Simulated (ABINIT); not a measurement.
**Zero-point renormalisation of the gap of AlN (scaled on purpose to 0.92 of the tabulated volume) by perturbation theory**

Aim: the zero-point and thermal shift of the gap of AlN (scaled on purpose to 0.92 of the tabulated volume) in non-adiabatic Allen–Heine–Cardona theory.

Calculated with ABINIT 10.8.3; DFT LDA, scalar-relativistic, plane waves, PseudoDojo norm-conserving pseudopotentials.

### Step 1. Starting point

The structure is cubic, space group Fm-3m (No. 225). Conventional cell: a = 3.957 Å, b = 3.957 Å, c = 3.957 Å, α = 90.00°, β = 90.00°, γ = 90.00°. Nearest to Al lie 6 N at 1.98 Å. Nearest to N lie 6 Al at 1.98 Å. Farther neighbours and most contacts between anions are not listed.

### Step 2. Ground state

The ground state, with its potential written out for the Sternheimer part of the self-energy.

The input, gs.abi:

```
# ground state
tolvrs 1.0d-16
prtden 1
prtwf 1

# basis, mesh and filling
ecut 42.0
ngkpt 8 8 8
nshiftk 1
shiftk 0.0 0.0 0.0
istwfk *1
occopt 1
nband 4
nstep 100
diemac 9.0
prtebands 0
prtgsr 0

# cell and atoms
acell 5.288161101 5.288161101 5.288161101
rprim 
    -0.7071067812 0.0 0.7071067812
    0.0 0.7071067812 0.7071067812
    -0.7071067812 0.7071067812 0.0
ntypat 2
znucl 13 7
natom 2
typat 1 2
xred 
    0.5 0.5 0.5
    0.0 0.0 0.0
pp_dirpath "./pseudo"
pseudos "Al.upf, N.upf"

prtpot 1
```

Launch:

```
$ OMP_NUM_THREADS=1 mpirun -n 4 abinit gs.abi > gs.log
```

Numbers of over 12 decimals in the logs are rounded to 6 here.

Output:

```text
- input  file    -> gs.abi
- output file    -> gs.abo
- root for input  files -> gsi
- root for output files -> gso

 Symmetries : space group Fm -3 m (#225); Bravais cF (face-center cubic)
================================================================================
 Values of the parameters that define the memory need of the present run
     intxc =       0    ionmov =       0      iscf =       7    lmnmax =       6
     lnmax =       6     mgfft =      32  mpssoang =       3    mqgrid =    3001
[...]
0.04688    0.09375    0.04688    0.02344    0.01172
           xangst     -1.9787494724E+00  1.9787494724E+00  1.9787494724E+00
[...]
xcart     -3.7392945746E+00  3.7392945746E+00  3.7392945746E+00
                       0.0000000000E+00  0.0000000000E+00  0.0000000000E+00
             xred      5.0000000000E-01  5.0000000000E-01  5.0000000000E-01
                       0.0000000000E+00  0.0000000000E+00  0.0000000000E+00
            znucl       13.00000    7.00000

================================================================================
[key lines of the parts left out:]
pressure_GPa:   1.0249E+01
```

The job ended after 2.5 s (4 MPI ranks of Arm Neoverse V2, shared host; peak memory 0.07 GiB).

This step gave:

```
free energy     : -349.2835 eV
volume per atom : 7.748 Å³
pressure        : 10.25 GPa
```

The run ends at a pressure of 10.25 GPa.

### Step 3. Phonons and first-order potentials

Phonons and first-order potentials on the 4×4×4 mesh, with the field response for the long-range dipole terms.

The input, dfpt.abi:

```
ndtset 9

# common to the responses
getwfk_filepath "gso_WFK"
nqpt 1
kptopt 3
rfphon 1
rfatpol 1 2
rfdir 1 1 1
tolvrs 1.0d-08
prtpot 1
prtwf 0
prepgkk 0

# d/dk
qpt1 0.0 0.0 0.0
kptopt1 2
rfphon1 0
rfelfd1 2
iscf1 -3
tolvrs1 0.0
tolwfr1 1.0d-18
prtwf1 1
prtpot1 0

# zone centre: displacements and field
qpt2 0.0 0.0 0.0
kptopt2 2
rfelfd2 3
getddk2 1

# the other wavevectors
qpt3 0.25 0.0 0.0
qpt4 0.5 0.0 0.0
qpt5 0.25 0.25 0.0
qpt6 0.5 0.25 0.0
qpt7 -0.25 0.25 0.0
qpt8 0.5 0.5 0.0
qpt9 -0.25 0.5 0.25
getwfq_filepath3 "gso_WFK"
getwfq_filepath4 "gso_WFK"
getwfq_filepath5 "gso_WFK"
getwfq_filepath6 "gso_WFK"
getwfq_filepath7 "gso_WFK"
getwfq_filepath8 "gso_WFK"
getwfq_filepath9 "gso_WFK"

# basis, mesh and filling
ecut 42.0
ngkpt 8 8 8
nshiftk 1
shiftk 0.0 0.0 0.0
istwfk *1
occopt 1
nband 4
nstep 100
diemac 9.0
prtebands 0
prtgsr 0

# cell and atoms
acell 5.288161101 5.288161101 5.288161101
rprim 
    -0.7071067812 0.0 0.7071067812
    0.0 0.7071067812 0.7071067812
    -0.7071067812 0.7071067812 0.0
ntypat 2
znucl 13 7
natom 2
typat 1 2
xred 
    0.5 0.5 0.5
    0.0 0.0 0.0
pp_dirpath "./pseudo"
pseudos "Al.upf, N.upf"
```

Launch:

```
$ OMP_NUM_THREADS=1 mpirun -n 4 abinit dfpt.abi > dfpt.log
```

Output:

```text
- input  file    -> dfpt.abi
- output file    -> dfpt.abo
- root for input  files -> dfpti
- root for output files -> dfpto

 DATASET    1 : space group Fm -3 m (#225); Bravais cF (face-center cubic)
================================================================================
 Values of the parameters that define the memory need for DATASET  1 (RF).
     intxc =       0      iscf =      -3    lmnmax =       6     lnmax =       6
     mgfft =      32  mpssoang =       3    mqgrid =    3001     natom =       2
[...]
[...]
                       outvars : Printing only first  50 k-points.
           xangst     -1.9787494724E+00  1.9787494724E+00  1.9787494724E+00
[...]
xcart     -3.7392945746E+00  3.7392945746E+00  3.7392945746E+00
                       0.0000000000E+00  0.0000000000E+00  0.0000000000E+00
             xred      5.0000000000E-01  5.0000000000E-01  5.0000000000E-01
                       0.0000000000E+00  0.0000000000E+00  0.0000000000E+00
            znucl       13.00000    7.00000

================================================================================
```

The job ended after 4.7 min (4 MPI ranks; peak memory 0.12 GiB).

ε∞:

```
4.89 0.00 0.00
0.00 4.89 0.00
0.00 0.00 4.89
```

The ε∞ is isotropic, 4.89.

### Step 4. Bands for the sum, k-mesh 4×4×4

The sum over wavevectors needs wavefunctions at k + q, with a few empty bands.

The input, nscf4_14.abi:

```
# bands on the mesh of the sum
iscf -2
getden_filepath "gso_DEN"
tolwfr 1.0d-16
nbdbuf 4
prtwf 1

# basis, mesh and filling
ecut 42.0
ngkpt 4 4 4
nshiftk 1
shiftk 0.0 0.0 0.0
istwfk *1
occopt 1
nband 18
nstep 100
diemac 9.0
prtebands 0
prtgsr 0

# cell and atoms
acell 5.288161101 5.288161101 5.288161101
rprim 
    -0.7071067812 0.0 0.7071067812
    0.0 0.7071067812 0.7071067812
    -0.7071067812 0.7071067812 0.0
ntypat 2
znucl 13 7
natom 2
typat 1 2
xred 
    0.5 0.5 0.5
    0.0 0.0 0.0
pp_dirpath "./pseudo"
pseudos "Al.upf, N.upf"
```

Launch:

```
$ OMP_NUM_THREADS=1 mpirun -n 4 abinit nscf4_14.abi > nscf4_14.log
```

Output:

```text
- input  file    -> nscf4_14.abi
- output file    -> nscf4_14.abo
- root for input  files -> nscf4_14i
- root for output files -> nscf4_14o

 Symmetries : space group Fm -3 m (#225); Bravais cF (face-center cubic)
================================================================================
 Values of the parameters that define the memory need of the present run
     intxc =       0    ionmov =       0      iscf =      -2    lmnmax =       6
     lnmax =       6     mgfft =      32  mpssoang =       3    mqgrid =    3001
[...]
typat      1  2
              wtk        0.01563    0.12500    0.06250    0.09375    0.37500    0.18750
                         0.04688    0.09375
           xangst     -1.9787494724E+00  1.9787494724E+00  1.9787494724E+00
[...]
xcart     -3.7392945746E+00  3.7392945746E+00  3.7392945746E+00
                       0.0000000000E+00  0.0000000000E+00  0.0000000000E+00
             xred      5.0000000000E-01  5.0000000000E-01  5.0000000000E-01
                       0.0000000000E+00  0.0000000000E+00  0.0000000000E+00
            znucl       13.00000    7.00000

================================================================================
```

Wall time 2.2 s (4 MPI ranks); peak memory 0.06 GiB; 8.4 s of CPU time.

Numbers from this step:

```yaml
gap_on_the_mesh_of_this_run: 5.112 eV
```

### Step 5. The electron–phonon self-energy, k-mesh 4×4×4, fine mesh 4×4×4

The Fan–Migdal and Debye–Waller terms at the band edges. High empty bands enter by the Sternheimer equation, and the divergence of polar coupling at the zone centre is integrated analytically.

The input, eph_q4.abi:

```
# electron-phonon self-energy
optdriver 7
eph_task 4
getddb_filepath "merged_DDB"
getdvdb_filepath "merged_DVDB"
getwfk_filepath "nscf4_14o_WFK"
getpot_filepath "gso_POT"
ddb_ngqpt 4 4 4
eph_ngqpt_fine 4 4 4
eph_stern 1
eph_intmeth 1
zcut 0.01 eV
tmesh 0.0 100.0 9
gw_qprange 0
symsigma 1
eph_frohl_ntheta 12
nfreqsp 241
freqspmax 2.4 eV
prtphdos 0
mixprec 1
boxcutmin 1.1
tolwfr 1.0d-14

# basis, mesh and filling
ecut 42.0
ngkpt 4 4 4
nshiftk 1
shiftk 0.0 0.0 0.0
istwfk *1
occopt 1
nband 14
nstep 100
diemac 9.0
prtebands 0
prtgsr 0

# cell and atoms
acell 5.288161101 5.288161101 5.288161101
rprim 
    -0.7071067812 0.0 0.7071067812
    0.0 0.7071067812 0.7071067812
    -0.7071067812 0.7071067812 0.0
ntypat 2
znucl 13 7
natom 2
typat 1 2
xred 
    0.5 0.5 0.5
    0.0 0.0 0.0
pp_dirpath "./pseudo"
pseudos "Al.upf, N.upf"
```

The input, mrgddb.in:

```
merged_DDB
merged
8
dfpto_DS2_DDB
dfpto_DS3_DDB
dfpto_DS4_DDB
dfpto_DS5_DDB
dfpto_DS6_DDB
dfpto_DS7_DDB
dfpto_DS8_DDB
dfpto_DS9_DDB
```

The input, mrgdv.in:

```
merged_DVDB
merged
28
dfpto_DS2_POT1
dfpto_DS2_POT4
dfpto_DS3_POT1
dfpto_DS3_POT2
dfpto_DS3_POT4
dfpto_DS3_POT5
dfpto_DS4_POT1
dfpto_DS4_POT2
dfpto_DS4_POT4
dfpto_DS4_POT5
dfpto_DS5_POT1
dfpto_DS5_POT4
dfpto_DS6_POT1
dfpto_DS6_POT2
dfpto_DS6_POT3
dfpto_DS6_POT4
dfpto_DS6_POT5
dfpto_DS6_POT6
dfpto_DS7_POT1
dfpto_DS7_POT3
dfpto_DS7_POT4
dfpto_DS7_POT6
dfpto_DS8_POT1
dfpto_DS8_POT4
dfpto_DS9_POT1
dfpto_DS9_POT2
dfpto_DS9_POT4
dfpto_DS9_POT5
```

Launch:

```
$ OMP_NUM_THREADS=1 mpirun -n 4 abinit eph_q4.abi > eph_q4.log
```

Output:

```text
- input  file    -> eph_q4.abi
- output file    -> eph_q4.abo
- root for input  files -> eph_q4i
- root for output files -> eph_q4o

 Symmetries : space group Fm -3 m (#225); Bravais cF (face-center cubic)
================================================================================
 Values of the parameters that define the memory need of the present run
     intxc =       0    ionmov =       0      iscf =       7    lmnmax =       6
     lnmax =       6     mgfft =      18  mpssoang =       3    mqgrid =    3001
[...]
tolwfr      1.00000000E-14
            tmesh      0.00000000E+00  1.00000000E+02  9.00000000E+00
            typat      1  2
           xangst     -1.9787494724E+00  1.9787494724E+00  1.9787494724E+00
[...]
xcart     -3.7392945746E+00  3.7392945746E+00  3.7392945746E+00
                       0.0000000000E+00  0.0000000000E+00  0.0000000000E+00
             xred      5.0000000000E-01  5.0000000000E-01  5.0000000000E-01
                       0.0000000000E+00  0.0000000000E+00  0.0000000000E+00
             zcut      3.67493222E-04 Hartree
            znucl       13.00000    7.00000

================================================================================
```

It took 3.3 s on 4 MPI ranks; peak memory 0.08 GiB.

Bands 1 to 4 are filled; E_QP and Z are left blank where the level sits near a pole and the linearised equation fails. Self energy, by row:

```csv
T (K),k1,k2,k3,band,E_KS (eV),E_QP (eV),E_QP - E_KS (eV),Re Sigma(E_KS) (eV),Im Sigma(E_KS) (eV),Z,Fan-Migdal (eV),Debye-Waller (eV)
0,0,0,0,2,10.3,10.59,0.283,0.307,-0.001,0.924,-2.264,2.571
0,0,0,0,3,10.3,10.59,0.283,0.307,-0.001,0.924,-2.264,2.571
0,0,0,0,4,10.3,10.59,0.283,0.307,-0.001,0.924,-2.264,2.571
0,0,0,0,5,17.03,-,-,-0.419,-0.012,-,-0.732,0.313
300,0,0,0,2,10.3,10.59,0.284,0.312,-0.001,0.912,-2.72,3.032
300,0,0,0,3,10.3,10.59,0.284,0.312,-0.001,0.912,-2.72,3.032
300,0,0,0,4,10.3,10.59,0.284,0.312,-0.001,0.912,-2.72,3.032
300,0,0,0,5,17.03,-,-,-0.451,-0.014,-,-0.829,0.378
600,0,0,0,2,10.3,10.59,0.292,0.334,-0.001,0.873,-4.18,4.515
600,0,0,0,3,10.3,10.59,0.292,0.334,-0.001,0.873,-4.18,4.515
600,0,0,0,4,10.3,10.59,0.292,0.334,-0.001,0.873,-4.18,4.515
600,0,0,0,5,17.03,-,-,-0.567,-0.019,-,-1.139,0.572
0,0.5,0.5,0,3,7.324,7.539,0.215,0.235,-0.001,0.917,-1.504,1.738
0,0.5,0.5,0,4,7.324,7.539,0.215,0.235,-0.001,0.917,-1.504,1.738
0,0.5,0.5,0,5,15.41,15.11,-0.308,-0.315,0,0.975,-0.429,0.114
300,0.5,0.5,0,3,7.324,7.534,0.211,0.233,-0.001,0.905,-1.82,2.053
300,0.5,0.5,0,4,7.324,7.534,0.211,0.233,-0.001,0.905,-1.82,2.053
300,0.5,0.5,0,5,15.41,15.1,-0.317,-0.327,0,0.971,-0.485,0.158
600,0.5,0.5,0,3,7.324,7.521,0.197,0.227,-0.002,0.869,-2.833,3.06
600,0.5,0.5,0,4,7.324,7.521,0.197,0.227,-0.002,0.869,-2.833,3.06
600,0.5,0.5,0,5,15.41,15.07,-0.347,-0.363,0,0.957,-0.626,0.263
```

Non-adiabatic Allen-Heine-Cardona theory, fixed cell. Table of shift of the fundamental gap, on the mass shell by temperature:

```csv
temperature (K),"shift of the fundamental gap, on the mass shell (meV)"
0,-622
100,-623
200,-627
300,-639
400,-655
500,-674
600,-697
700,-721
800,-745
```

### Step 6. The electron–phonon self-energy, k-mesh 8×8×8, fine mesh 8×8×8

A denser mesh for the sum, with the potentials interpolated from the coarse one.

eph_q8.abi, as its differences from eph_q4.abi of step 5:

```diff
@@ -5,6 +5,6 @@
 getdvdb_filepath "merged_DVDB"
-getwfk_filepath "nscf4_14o_WFK"
+getwfk_filepath "nscf8_14o_WFK"
 getpot_filepath "gso_POT"
 ddb_ngqpt 4 4 4
-eph_ngqpt_fine 4 4 4
+eph_ngqpt_fine 8 8 8
 eph_stern 1
@@ -25,3 +25,3 @@
 ecut 42.0
-ngkpt 4 4 4
+ngkpt 8 8 8
 nshiftk 1
```

Launch:

```
$ OMP_NUM_THREADS=1 mpirun -n 4 abinit eph_q8.abi > eph_q8.log
```

Output:

```text
- input  file    -> eph_q8.abi
- output file    -> eph_q8.abo
- root for input  files -> eph_q8i
- root for output files -> eph_q8o

 Symmetries : space group Fm -3 m (#225); Bravais cF (face-center cubic)
================================================================================
 Values of the parameters that define the memory need of the present run
     intxc =       0    ionmov =       0      iscf =       7    lmnmax =       6
     lnmax =       6     mgfft =      18  mpssoang =       3    mqgrid =    3001
[...]
tolwfr      1.00000000E-14
            tmesh      0.00000000E+00  1.00000000E+02  9.00000000E+00
            typat      1  2
           xangst     -1.9787494724E+00  1.9787494724E+00  1.9787494724E+00
[...]
xcart     -3.7392945746E+00  3.7392945746E+00  3.7392945746E+00
                       0.0000000000E+00  0.0000000000E+00  0.0000000000E+00
             xred      5.0000000000E-01  5.0000000000E-01  5.0000000000E-01
                       0.0000000000E+00  0.0000000000E+00  0.0000000000E+00
             zcut      3.67493222E-04 Hartree
            znucl       13.00000    7.00000

================================================================================
```

Run time: 6.2 s. Hardware: 4 MPI ranks; peak memory 0.08 GiB; 25 s of CPU time.

Bands 1 to 4 are filled; E_QP and Z are left blank where the level sits near a pole and the linearised equation fails. Self energy, by row:

```csv
T (K),k1,k2,k3,band,E_KS (eV),E_QP (eV),E_QP - E_KS (eV),Re Sigma(E_KS) (eV),Im Sigma(E_KS) (eV),Z,Fan-Migdal (eV),Debye-Waller (eV)
0,0,0,0,2,10.3,10.48,0.182,0.216,-0.002,0.844,-2.399,2.615
0,0,0,0,3,10.3,10.48,0.182,0.216,-0.002,0.844,-2.399,2.615
0,0,0,0,4,10.3,10.48,0.182,0.216,-0.002,0.844,-2.399,2.615
0,0,0,0,5,17.03,16.79,-0.24,-0.368,-0.005,0.654,-0.686,0.319
300,0,0,0,2,10.3,10.48,0.183,0.225,-0.002,0.814,-2.954,3.178
300,0,0,0,3,10.3,10.48,0.183,0.225,-0.002,0.814,-2.954,3.178
300,0,0,0,4,10.3,10.48,0.183,0.225,-0.002,0.814,-2.954,3.178
300,0,0,0,5,17.03,16.71,-0.322,-0.411,-0.014,0.783,-0.808,0.396
600,0,0,0,2,10.3,10.49,0.186,0.265,-0.004,0.7,-4.534,4.799
600,0,0,0,3,10.3,10.49,0.186,0.265,-0.004,0.7,-4.534,4.799
600,0,0,0,4,10.3,10.49,0.186,0.265,-0.004,0.7,-4.534,4.799
600,0,0,0,5,17.03,-,-,-0.56,-0.052,-,-1.168,0.608
0,0.5,0.5,0,3,7.324,-,-,-0.074,-0.06,-,-1.842,1.768
0,0.5,0.5,0,4,7.324,-,-,-0.074,-0.06,-,-1.842,1.768
0,0.5,0.5,0,5,15.41,15.21,-0.206,-0.217,-0.001,0.95,-0.333,0.117
300,0.5,0.5,0,3,7.324,-,-,-0.083,-0.062,-,-2.235,2.152
300,0.5,0.5,0,4,7.324,-,-,-0.083,-0.062,-,-2.235,2.152
300,0.5,0.5,0,5,15.41,15.2,-0.218,-0.231,-0.001,0.944,-0.398,0.167
600,0.5,0.5,0,3,7.324,-,-,-0.116,-0.074,-,-3.368,3.252
600,0.5,0.5,0,4,7.324,-,-,-0.116,-0.074,-,-3.368,3.252
600,0.5,0.5,0,5,15.41,15.16,-0.256,-0.278,-0.001,0.921,-0.559,0.281
```

Non-adiabatic Allen-Heine-Cardona theory, fixed cell. Table of shift of the fundamental gap, on the mass shell by temperature:

```csv
temperature (K),"shift of the fundamental gap, on the mass shell (meV)"
0,-433
100,-433
200,-440
300,-456
400,-479
500,-509
600,-543
700,-579
800,-619
```

On the mass shell the zero-point shift moves by +189 meV from the mesh before.

### Step 7. Self-energy, k-mesh 16×16×16, fine mesh 16×16×16

A denser mesh for the sum, with the potentials interpolated from the coarse one.

eph_q16.abi, as its differences from eph_q8.abi of step 6:

```diff
@@ -5,6 +5,6 @@
 getdvdb_filepath "merged_DVDB"
-getwfk_filepath "nscf8_14o_WFK"
+getwfk_filepath "nscf16_14o_WFK"
 getpot_filepath "gso_POT"
 ddb_ngqpt 4 4 4
-eph_ngqpt_fine 8 8 8
+eph_ngqpt_fine 16 16 16
 eph_stern 1
@@ -25,3 +25,3 @@
 ecut 42.0
-ngkpt 8 8 8
+ngkpt 16 16 16
 nshiftk 1
```

Launch:

```
$ OMP_NUM_THREADS=1 mpirun -n 4 abinit eph_q16.abi > eph_q16.log
```

Output:

```text
- input  file    -> eph_q16.abi
- output file    -> eph_q16.abo
- root for input  files -> eph_q16i
- root for output files -> eph_q16o

 Symmetries : space group Fm -3 m (#225); Bravais cF (face-center cubic)
================================================================================
 Values of the parameters that define the memory need of the present run
     intxc =       0    ionmov =       0      iscf =       7    lmnmax =       6
     lnmax =       6     mgfft =      18  mpssoang =       3    mqgrid =    3001
[...]
tolwfr      1.00000000E-14
            tmesh      0.00000000E+00  1.00000000E+02  9.00000000E+00
            typat      1  2
           xangst     -1.9787494724E+00  1.9787494724E+00  1.9787494724E+00
[...]
xcart     -3.7392945746E+00  3.7392945746E+00  3.7392945746E+00
                       0.0000000000E+00  0.0000000000E+00  0.0000000000E+00
             xred      5.0000000000E-01  5.0000000000E-01  5.0000000000E-01
                       0.0000000000E+00  0.0000000000E+00  0.0000000000E+00
             zcut      3.67493222E-04 Hartree
            znucl       13.00000    7.00000

================================================================================
```

It took 24 s on 4 MPI ranks; peak memory 0.1 GiB.

Bands 1 to 4 are filled; E_QP and Z are left blank where the level sits near a pole and the linearised equation fails. Self energy, by row:

```csv
T (K),k1,k2,k3,band,E_KS (eV),E_QP (eV),E_QP - E_KS (eV),Re Sigma(E_KS) (eV),Im Sigma(E_KS) (eV),Z,Fan-Migdal (eV),Debye-Waller (eV)
0,0,0,0,2,10.3,10.44,0.137,0.189,-0.004,0.726,-2.439,2.628
0,0,0,0,3,10.3,10.44,0.137,0.189,-0.004,0.726,-2.439,2.628
0,0,0,0,4,10.3,10.44,0.137,0.189,-0.004,0.726,-2.439,2.628
0,0,0,0,5,17.03,-,-,-0.342,-0.017,-,-0.663,0.32
300,0,0,0,2,10.3,10.44,0.134,0.199,-0.005,0.672,-3.063,3.262
300,0,0,0,3,10.3,10.44,0.134,0.199,-0.005,0.672,-3.063,3.262
300,0,0,0,4,10.3,10.44,0.134,0.199,-0.005,0.672,-3.063,3.262
300,0,0,0,5,17.03,-,-,-0.383,-0.024,-,-0.789,0.407
600,0,0,0,2,10.3,10.42,0.121,0.237,-0.01,0.508,-4.729,4.966
600,0,0,0,3,10.3,10.42,0.121,0.237,-0.01,0.508,-4.729,4.966
600,0,0,0,4,10.3,10.42,0.121,0.237,-0.01,0.508,-4.729,4.966
600,0,0,0,5,17.03,-,-,-0.526,-0.048,-,-1.155,0.629
0,0.5,0.5,0,3,7.324,-,-,0.118,-0.133,-,-1.659,1.777
0,0.5,0.5,0,4,7.324,-,-,0.118,-0.133,-,-1.659,1.777
0,0.5,0.5,0,5,15.41,15.26,-0.158,-0.18,-0.001,0.88,-0.298,0.118
300,0.5,0.5,0,3,7.324,-,-,0.116,-0.148,-,-2.093,2.209
300,0.5,0.5,0,4,7.324,-,-,0.116,-0.148,-,-2.093,2.209
300,0.5,0.5,0,5,15.41,15.25,-0.164,-0.198,-0.003,0.831,-0.37,0.172
600,0.5,0.5,0,3,7.324,-,-,0.109,-0.211,-,-3.257,3.366
600,0.5,0.5,0,4,7.324,-,-,0.109,-0.211,-,-3.257,3.366
600,0.5,0.5,0,5,15.41,15.26,-0.151,-0.269,-0.013,0.563,-0.559,0.29
```

Non-adiabatic Allen-Heine-Cardona theory, fixed cell. Shift of the fundamental gap, on the mass shell against temperature:

```csv
temperature (K),"shift of the fundamental gap, on the mass shell (meV)"
0,-369
100,-371
200,-379
300,-397
400,-426
500,-463
600,-506
700,-553
800,-602
```

On the mass shell the zero-point shift moves by +64 meV from the mesh before.

[end of part 1 of 2]

[Launcher and loader lines and one remark on files are left out of these logs.]

[Logs are printed without paths, hosts, clocks, repeated set-up lines and the standing remarks that a program may print on its own settings, such as how far it seeks lower states.]

[Hosts, paths, dates, database ids (printed as entryN), source tags and the programs' standing remarks are cut or masked in the printed files.]
